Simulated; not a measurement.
# HBr (Fmmm): phonons up a ladder of methods, part 2 of 4

Which level is worth its cost for the vibrations of HBr (Fmmm)?

DFT PBEsol, scalar-relativistic, plane waves, PAW (the session's first sound run).

So far. Step 4 (Tight relaxation): The forces vanish by symmetry and the pressure is 0.003 GPa, within the tolerances set. The cell now holds 24.78 Å³/atom. Within 0.01 Å the structure now has space group I4/mmm, not the Fmmm of the start.

The database entry behind the starting cell is an old determination (1933), so it need not match the best structure at ambient conditions.

**5. Phonons at this level, cutoff 420 eV, level PBEsol, PAW**

Phonons at the base level, against which the other rungs are read.

The input, input.yaml:

```yaml
crystal:
  lattice:
    - [0.0, 3.8497299458, 3.8500463431]
    - [1.6719536351, 0.0, 3.8500463431]
    - [1.6719536351, 3.8497299458, 0.0]
  atoms:
    - { symbol: H, position: [0.0, 0.0, 0.0] }
    - { symbol: Br, position: [0.5, 0.5, 0.5] }
kpoints:
  mp_grid: { grid: [8, 8, 8] }
hamiltonian:
  xc: pbesol
scf:
  occupations: { method: fixed }
output:
  eigenvalues: true
phonons:
  method: dfpt
  dielectric: true
  rigid_motions: translations
  raman: true
  qmesh: [2, 2, 2]
  temperatures: { t_max: 1000, t_step: 50 }
  qpath:
    path:
      - [[0.0, 0.0, 0.0], [-0.49995891, 2.055e-05, -0.49997945], [8.218e-05, 0.50004109, -0.49995891], [0.0, 0.0, 0.0], [0.0, 0.34430229, 0.34430229]]
      - [[8.218e-05, 0.6557388, -0.3442612], [8.218e-05, 0.50004109, -0.49995891]]
      - [[-0.49995891, 2.055e-05, -0.49997945], [-0.49995891, 0.25002055, -0.24997945], [4.109e-05, 0.50002055, 2.055e-05], [0.0, 0.0, 0.0]]
    npoints: 10
```

On the command line:

```
dft run input.yaml --threads 4 --pin off --max-ram 7168MiB --backend cpu --events-out ev --progress --plain --runs-dir out
```

Numbers of over 12 decimals in the logs are rounded to 6 here.

The log of the run:

```text
[...]
Crystal: 2 atoms, lattice volume = 49.562 Å³
Basis set: ecut = 420 eV, 965 PW (Γ), exchange–correlation on 80×80×80 points (8 copies of the dense FFT grid, shifted against one another)
Bands: 8, of which v1, the nominal top of the filled ones, is band 4 counted from 1 (3 counted from 0)
Symmetry: 8 space group operations
k-points: 260 of 512 (irreducible under 1 space group operation, time reversal used)
[...]
SCF iter   1: F=—  HF=-2752.032102 eV  |F-HF|=—  |Δ(HF+E_count)|=         —  Δρ=8.71e-3  dr2=2.47e-2  ethr=1.77e-3  ⟨swp⟩=7.0  Hψ=16211  notcnv=0  defer=507
[...]
SCF iter   7: F=-2752.024497 eV  HF=-2752.024497 eV  |F-HF|=2.27e-12  |Δ(HF+E_count)|=  5.33e-10  Δρ=2.19e-7  dr2=1.92e-11  ethr=1.25e-12  ⟨swp⟩=9.1  Hψ=16277  notcnv=0
SCF 1 converged in 7 iterations: F = -2752.024497 eV  dr2 = 1.92e-11
[...]
NSCF: frozen V_eff on 1 k-points
DFPT response loops at Γ: preconditioner auto → none (the input reference at scf.mixing.eps_inf says where Resta's filter doesn't serve); β = 0.50; Broyden in place of MSR1
── the response to a field inside a basis, on 14×14×14 k-points: an SCF that follows is theirs, and a resumed run solves both again ──
Bands: 5, of which v1, the nominal top of the filled ones, is band 4 counted from 1 (3 counted from 0)
k-points: 1372
[...]
Eigensolver: Dense (1372 Hₖ)
SCF iter   1: F=—  HF=-2752.023191 eV  |F-HF|=—  |Δ(HF+E_count)|=         —  Δρ=1.22e-3  dr2=5.02e-4  ethr=1.00e-1
[...]
SCF iter   6: F=-2752.023034 eV  HF=-2752.023034 eV  |F-HF|=4.55e-13  |Δ(HF+E_count)|=  2.72e-10  Δρ=3.83e-8  dr2=4.29e-13  ethr=2.40e-12
SCF 1 converged in 6 iterations: F = -2752.023034 eV  dr2 = 4.29e-13
[...]
WARN: field response: the Raman tensors and χ⁽²⁾ stand inside a basis, whose 14×14×14 points do not settle the susceptibility there: take them as unconverged, whatever they are read to err by, and compare with a denser kpoints.mp_grid
WARN: field response: inside a basis, on 14×14×14 points, no mesh in reach settles it: take ε∞, Z* and everything formed from them with what they may err, as stated (eps_inf_uncertainty, zstar_uncertainty_e), and compare with field_mesh: kpoints on a denser kpoints.mp_grid
WARN: field response: ε∞ stands inside a basis, on 14×14×14 points; the force constants stand on the 8×8×8 k-mesh, whose period is 7.97 times the interband length at k = (0.0000, -0.5000, -0.5000), direct gap 1.944 eV, under 14: take them and everything formed from them as unconverged, and compare with a denser kpoints.mp_grid
[...]
DFPT response loops at q = (0, 0, -0.5) (fractional): preconditioner auto → Resta (q_TF=auto, 2.013 Å⁻¹)  ε∞=6.5 (no band partly filled); β = 1.00, the filter's whole step (`scf.mixing.beta` (0.50) is not read by the response loops at its default; to damp them type it under 1.00, their step now; it binds the ground state too); Broyden in place of MSR1
[...]
SCF converged after 7 iterations
Free energy (F): -2752.024497 eV
[...]
Internal energy: -2752.024497 eV  (E = F + TS)
E sigma→0 (E₀):  -2752.024497 eV
Fermi energy:    -1.358539 eV
[...]
--- Band table (eV; the first three rows and the last of 260) ---
[...]
--- Phonons (Γ-DFPT): 6 representative perturbations + reference, on 260 of 512 k-points (Σ response iterations 21) ---
  k mesh reduced under 1 symmetry operation, with k and −k counted as one. Each operation leaves every solved perturbation unchanged. A smaller set is not considered because the run solves the response to a homogeneous field
  ASR residual: 2.788e-4 → 0.000e0 eV/Å²; symmetrization residual: 3.755e-7 eV/Å²
  ASR residual per site (eV/Å²): 1.42e-4 2.79e-4
  Γ frequencies (cm⁻¹): -2184.26 -985.22 -985.21 0.00 0.00 0.00
  ε∞ (high-frequency dielectric tensor):
       18.299432    -0.000000    -0.000000
       -0.000000     2.155297    -0.000000
       -0.000000    -0.000000     2.155188
  softest optical mode at Γ: -2184.26 cm⁻¹; the repairs (sum rule, projections) moved no ω² at Γ by more than (6.23 cm⁻¹)²
  Born effective charges Z* (e; rows j = field, columns β = displacement):
    site 0:
        10.31488   -0.00000   -0.00000
        -0.00000    0.20592    0.00000
        -0.00000   -0.00000    0.20618
    site 1:
       -10.31488    0.00000    0.00000
         0.00000   -0.20592   -0.00000
         0.00000    0.00000   -0.20618
  Z* charge neutrality: 2.860e-1 e pre-enforcement
  solved inside a basis spanned on kpoints, on 14×14×14 k-points transformed towards the longest dipole, which do not settle them: ε∞ is read to err by 2.9e0, Z* by 2.3e0 e (field_mesh: kpoints solves on kpoints); Z* is corrected for what the basis lacks
  Raman tensors (in the event stream and the table raman_tensors.tsv): an entry may err by 2.2e-3 Å², one of the second-order susceptibility by 3.9e-19 pm/V (basis, points and sum rule); their sum over the sites missed zero by 3.049e-20 Å² ahead of its enforcement
  optical modes at Γ without the LO–TO term, one row a degenerate level:
      ω (cm⁻¹)  modes    IR ((D/Å)²/amu)  static Raman (Å⁴/amu)  depolarisation
      -2184.26      1          2465.8963                 0.0000               —
       -985.22      1             0.9828                 0.0000               —
       -985.21      1             0.9852                 0.0000               —
  optical modes at Γ + LO–TO along q̂ = [1.0000, 0.0000, 0.0000]:
      ω (cm⁻¹)  modes    IR ((D/Å)²/amu)  static Raman (Å⁴/amu)  depolarisation
       -985.22      1             0.9828                 0.0000               —
       -985.21      1             0.9852                 0.0000               —
       1013.87      1          2465.8963                 0.0000               —
  optical modes at Γ + LO–TO along q̂ = [0.0000, 1.0000, 0.0000]:
      ω (cm⁻¹)  modes    IR ((D/Å)²/amu)  static Raman (Å⁴/amu)  depolarisation
      -2184.26      1          2465.8963                 0.0000               —
       -985.21      1             0.9852                 0.0000               —
       -975.21      1             0.9828                 0.0000               —
  optical modes at Γ + LO–TO along q̂ = [0.0000, 0.0000, 1.0000]:
      ω (cm⁻¹)  modes    IR ((D/Å)²/amu)  static Raman (Å⁴/amu)  depolarisation
      -2184.26      1          2465.8963                 0.0000               —
       -985.22      1             0.9828                 0.0000               —
       -975.17      1             0.9852                 0.0000               —
--- Phonons (arbitrary-q DFPT): 5 irreducible q on the 2×2×2 mesh ---
  q = [0.0000, 0.0000, 0.0000] (star 1, of the zone-centre solve; hermiticity 3.48e-8, symmetrization 1.80e-8): -2184.26 -985.22 -985.21 -0.00 -0.00 0.00
  q = [0.0000, 0.0000, -0.5000] (star 4, 6 solved perturbations on 260 of 512 k-point pairs; hermiticity 1.53e-8, symmetrization 1.13e-15): -124.95 -124.75 270.40 525.55 532.32 1772.53
[...]
sum rule: each row above includes the acoustic sum rule's correction from the zone centre's row sums; it moved no ω² by more than (6.18 cm⁻¹)²
  mesh force constants: q→R imaginary residual 1.24e-48; ASR residual 2.788e-4 → 0.000e0 eV/Å²; symmetrization residual 1.421e-14 eV/Å²
  interpolated dispersion: 84 rows × 6 modes
  density of states and harmonic sums: on the 22×22×22 q-mesh, interpolated from the force constants of a 2×2×2 supercell (with the dipole–dipole term)
  largest difference from the sums on the solved wave vectors: F 8.08e-2 eV, S 1.11e-4 and C_V 4.09e-5 eV/K
  zero-point energy: 0.116744 eV/cell   skipped modes (ω ≤ 0): 4538, of them read as no rigid motion or as one in doubt: 4535 (2.946e0 modes/cell left out, lowest -2187.42 cm⁻¹)   left out of the sums: 4.91e-1 of the cell's modes: C_V's classical limit lies that fraction below 3 k_B per atom; for a crystal, a wire or a layer, F and S can be off by more, and a phonons.interpolated_qmesh denser along its periods is the remedy for the sampling
```

Wall time 4.6 min (4 threads of Arm Neoverse V2, shared host); peak memory 2.9 GiB; 18 min of CPU time.

The column dr2 measures how far the density is from self-consistency, as an energy; F and HF (Harris–Foulkes) agree once it is small.

Numbers from this step:

| Item | Value |
| --- | --- |
| sum-rule residual before enforcement | 2.79e-4 eV/Å² |
| miss of the charge sum rule | 0.2860 e |
| estimated error of the dielectric tensor | 2.884 |
| estimated error of the Born charges | 2.289 e |
| lowest frequency on the path | -2187 cm⁻¹ |
| point group | mmm |
| highest frequency on the path or at a solved wavevector | 2252 cm⁻¹ |
| highest optical mode at the zone centre (no LO-TO term) | -985.2 cm⁻¹ |
| lowest optical zone-centre mode | -2184 cm⁻¹ |
| mean high-frequency dielectric constant | 7.537 |
| largest Born charge (third of the trace) | 3.576 e |
| top of the zone-centre spectrum with the field | 1014 cm⁻¹ |
| lowest mode on the q mesh (acoustic modes at Γ apart) | -2187 cm⁻¹ |

Without the LO-TO term. Patterns of degenerate modes are one choice out of their space. The modes at Γ (shares of kinetic energy by element, %) (negative means imaginary):

```
mode  frequency (cm⁻¹)      symmetry  H %  Br %
   1           -2184.3           B3u   99     1
   2            -985.2  not assigned   99     1
   3            -985.2  not assigned   99     1
   4               0.0      acoustic    1    99
   5               0.0      acoustic    1    99
   6               0.0      acoustic    1    99
```

Displacements in mode 1 (-2184.3 cm⁻¹), the largest set to 1:
```
H1   1.00  0.00  0.00
Br2 -0.01  0.00  0.00
```

Displacements in mode 3 (-985.2 cm⁻¹), the largest set to 1:
```
H1   0.00  0.00  1.00
Br2  0.00  0.00 -0.01
```

Interpolated from a 2×2×2 q mesh, rough between the solved points, with the LO-TO term (at Γ the limit along the path; where Γ stands inside the path, tables give the limit on arrival). Phonon branches along the path, in cm⁻¹:

```
     point  branch 1  branch 2  branch 3  branch 4  branch 5  branch 6
         Γ     -2184      -985      -975         0         0         0
   halfway     -2185      -985      -976        -5        16        22
         X     -2186      -986      -977        -7        23        31
   halfway     -2187      -983      -979        22        28        31
         M     -2187      -980      -980        32        32        33
   halfway     -2186      -986      -976        20        23        24
         Γ     -2184      -985      -975         0         0         0
   halfway      -244      -240      -240       218       218      2130
         Z      -374      -374      -273       129       129      2155
jump to Z0      -374      -374      -273       129       129      2155
   halfway      -836      -836      -221        36        36      1342
         M     -2187      -980      -980        32        32        33
 jump to X     -2186      -986      -977        -7        23        31
   halfway      -603      -601      -277        56        65      2175
         P      -125      -125       270       529       529      1772
   halfway      -125      -125       270       527       530      1772
         N      -125      -125       270       526       532      1772
   halfway      -602      -599      -276        57        60      2230
         Γ      -986      -985         0         0         0       885
```

The phonon branches as a text plot (rows in cm⁻¹; labels by their first letter):

```
   2159 |                        ***    *       **         ***
   1974 |                           *  * *     *  *       *
   1789 |                       *    **            *******    *
   1604 |
   1419 |                      *          *                    *
   1234 |
   1050 |                                                       *
    865 |
    680 |
    495 |                           ***           *********
    310 |                          * * *            *****
    125 |            *           ** * * ***    *** *     * ***
    -60 |************************   ***    *****  *********   ***
   -245 |                       ****   ****    ***         ****
   -430 |                         *     *        *         *
   -615 |                                *      *           *
   -800 |                       **        *   **             **
   -985 |***********************           ****                **
  -1170 |                                  *
  -1355 |
  -1540 |
  -1725 |
  -1910 |                                    *
  -2095 |**********************             *
         Γ     X     M        Γ        Z|Z M|X      P   N       Γ
```

Optical modes at the zone centre, without and with the macroscopic field of the longitudinal modes; each column is sorted by frequency, so a row need not hold one and the same mode. Modes with and without the field, by row:

```
rank among optical modes  no field (cm⁻¹)  q along (1, 0, 0) (cm⁻¹)  q along (0, 1, 0) (cm⁻¹)
                       1            -2184                    -985.2                     -2184
                       2           -985.2                    -985.2                    -985.2
                       3           -985.2                      1014                    -975.2
```

High-frequency dielectric tensor, which the program warns is not settled by the k meshes in reach. Tensor:

```
      x      y      z
x  18.3      0      0
y     0  2.155      0
z     0      0  2.155
```

Born charge (rows field, columns displacement) (e), principal values of the symmetric part by kind of site:

```
atom  atoms with these values     low  middle   high   mean
  H1                        1    0.21    0.21  10.31   3.58
 Br2                        1  -10.31   -0.21  -0.21  -3.58
```

In full for Br2:

```
-10.31   0.00   0.00
  0.00  -0.21   0.00
  0.00   0.00  -0.21
```

Acoustic zeros apart, the lowest mode solved is imaginary, 2187.4i cm⁻¹, so the energy falls along it.

The log warns of the k mesh: “the force constants stand on the 8×8×8 k-mesh, whose period is 7.97 times the interband length at k = (0.0000, -0.5000, -0.5000), direct gap 1.944 eV, under 14: take them and everything formed from them as unconverged”.

**6. Relaxation at the next level, cutoff 420 eV, level LDA, PAW**

LDA is the simplest rung. It overbinds, so a smaller cell is to be expected. The cell is relaxed at this level first, starting from the base cell; the level goes from PBEsol, PAW to LDA, PAW.

This step: DFT LDA, scalar-relativistic, plane waves, PAW.

input.yaml, the sections that differ from step 5:

```yaml
hamiltonian:
  xc: lda
output:
  forces: true
  stress: true
  eigenvalues: true
relax:
  adjacent_minimum: "off"
  f_tol: 0.001
  max_steps: 60
  cell: { stress_tol: 0.01 }
# crystal, kpoints, scf: as in step 5
# phonons: removed
```

The log of the run:

```text
[...]
Crystal: 2 atoms, lattice volume = 49.562 Å³
Basis set: ecut = 420 eV, 965 PW (Γ)
Bands: 8, of which v1, the nominal top of the filled ones, is band 4 counted from 1 (3 counted from 0)
Symmetry: 8 space group operations
[...]
k-points: 95 of 512
[...]
0.000000      -0.000000       0.000172
  P = ⅓ Tr σ = -0.0006 GPa (-0.006 kbar)
--- Band table (eV; the first three rows and the last of 95) ---
[...]
--- Relaxed structure (7 steps of the walk, 7 accepted, 2 SCFs on fresh bases) ---
[...]
cell:  # Å, volume = 39.8538 Å³
    - [0, 3.457426, 3.457416]
    - [1.667000, 0, 3.457416]
    - [1.667000, 3.457426, 0]
  atoms:
    - { symbol: H, position: [0, 0, 0] }
    - { symbol: Br, position: [0.5, 0.500000, 0.5] }
[key lines of the parts left out:]
SCF converged after 8 iterations
Free energy (F): -2709.346722 eV
Fermi energy:    0.353325 eV
```

The job ended after 5.4 s (4 threads; peak memory 0.34 GiB; 20 s of CPU time).

Relaxation path:

```
step  energy less that of the first step (eV)  largest force component (eV/Å)  pressure (GPa)  volume (Å³)
   1                                   0.0000                          0.0000           -0.80        49.56
   2                                  -0.0087                          0.0000           -0.50        47.71
   3                                  -0.0280                          0.0000           -0.07        42.88
   4                                  -0.0335                          0.0000           -0.05        40.63
   5                                  -0.0339                          0.0000           -0.01        40.14
   6                                  -0.0339                          0.0000            0.00        40.03
  7*                                  -0.0318                          0.0000           -0.02        40.03
   8                                  -0.0319                          0.0000            0.00        39.85
  9*                                  -0.0318                          0.0000            0.00        39.85
```

Relaxation steps marked * repeat the geometry before them on a plane-wave basis chosen anew for their cell, so energy and pressure can jump there.

The run keeps the 8 symmetry operations that it works with, so distortions that break them were not tested.

```
conventional cell, symmetrised  before  after   change
                         a (Å)   5.445  4.890  -10.2 %
                         b (Å)   5.445  4.890  -10.2 %
                         c (Å)   3.344  3.334   -0.3 %
              volume (Å³/atom)   24.78  19.93  -19.6 %
```

The relaxed structure:

```cif
data_structure
_symmetry_space_group_name_H-M 'P 1'
_symmetry_Int_Tables_number 1
_cell_length_a 4.8895
_cell_length_b 3.8383
_cell_length_c 3.8383
_cell_angle_alpha 79.128
_cell_angle_beta 50.436
_cell_angle_gamma 50.436
_cell_volume 39.85
loop_
_atom_site_label
_atom_site_type_symbol
_atom_site_fract_x
_atom_site_fract_y
_atom_site_fract_z
_atom_site_occupancy
H1 H 0.00000 0.00000 0.00000 1
Br2 Br 0.50000 0.50000 0.50000 1
```

This step gave:

```
pressure           : -5.54e-4 GPa
gap on the k-mesh  : 0.8842 eV
volume per atom    : 19.93 Å³
direct gap on mesh : 1.231 eV
```

The volume is 19.93 Å³/atom, -19.6 % against the base level.

The cell shrank by 19.6 % in volume.

**7. Phonons at this level, cutoff 420 eV, level LDA, PAW**

Phonons at this level's own cell.

The input, input.yaml:

```yaml
crystal:
  lattice:
    - [0.0, 3.4574264968, 3.4574158179]
    - [1.6669997133, 0.0, 3.4574158179]
    - [1.6669997133, 3.4574264968, 0.0]
  atoms:
    - { symbol: H, position: [0.0, 0.0, 0.0] }
    - { symbol: Br, position: [0.5, 0.5, 0.5] }
kpoints:
  mp_grid: { grid: [8, 8, 8] }
hamiltonian:
  xc: lda
scf:
  occupations: { method: fixed }
output:
  eigenvalues: true
phonons:
  method: dfpt
  dielectric: true
  rigid_motions: translations
  qmesh: [2, 2, 2]
  temperatures: { t_max: 1000, t_step: 50 }
  qpath:
    path:
      - [[0.0, 0.0, 0.0], [0.49999846, 0.49999923, -7.7e-07], [-3.09e-06, 0.49999846, -0.50000154], [0.0, 0.0, 0.0], [0.0, -0.36623488, -0.36623488]]
      - [[-3.09e-06, 0.36623334, -0.63376666], [-3.09e-06, 0.49999846, -0.50000154]]
      - [[0.49999846, 0.49999923, -7.7e-07], [0.49999846, 0.24999923, -0.25000077], [-1.54e-06, -7.7e-07, -0.50000077], [0.0, 0.0, 0.0]]
    npoints: 10
```

The log of the run:

```text
Warning: crystal.lattice, of which some number shows no typed digit to judge by, misses the space group found at crystal.symmetry.tolerance 1.0e-5 by more than rounding, which is why this is a warning: the operation that it misses by the most changes a squared length by the fraction 6.18e-6, and from 1e-6 on that is taken for a strain and not for rounding. The run uses the lattice that is a stretch of the typed one,  [...]
[...]
-2073.77      1          2120.1576
       -985.55      1             1.0794
       -974.22      1             1.0794
--- Phonons (arbitrary-q DFPT): 4 irreducible q on the 2×2×2 mesh ---
[...]
q = [0.0000, 0.0000, -0.5000] (star 4, 4 solved perturbations in 820 linear systems a pass and spin channel, the states on 260 of 512 k-point pairs; hermiticity 8.99e-9, symmetrization 2.13e-14): -117.24 -117.24 270.64 476.60 490.00 1796.22
[...]
interpolated dispersion: 84 rows × 6 modes
[...]
[key lines of the parts left out:]
SCF converged after 7 iterations
Free energy (F): -2709.346720 eV
Fermi energy:    0.353309 eV
```

Run time: 50 s. Hardware: 4 threads; peak memory 0.84 GiB; 3.2 min of CPU time.

The highest optical mode at the zone centre (no LO-TO term) is -985.5 cm⁻¹, -0.3 cm⁻¹ against the base run, at a volume -19.6 % from the base. Acoustic zeros apart, the lowest mode solved is imaginary, 2092.1i cm⁻¹, so the energy falls along it.

The log warns of the k mesh: “the force constants stand on the 8×8×8 k-mesh, whose period is 7.99 times the interband length at k = (0.0000, -0.5000, -0.5000), direct gap 1.978 eV, under 14: take them and everything formed from them as unconverged”.

(Continued in part 3 of 4.)

[Logs are printed without paths, hosts, clocks, repeated set-up lines and the standing remarks that a program may print on its own settings, such as how far it seeks lower states.]

[Hosts, paths, dates, database ids (printed as entryN), source tags and the programs' standing remarks are cut or masked in the printed files.]
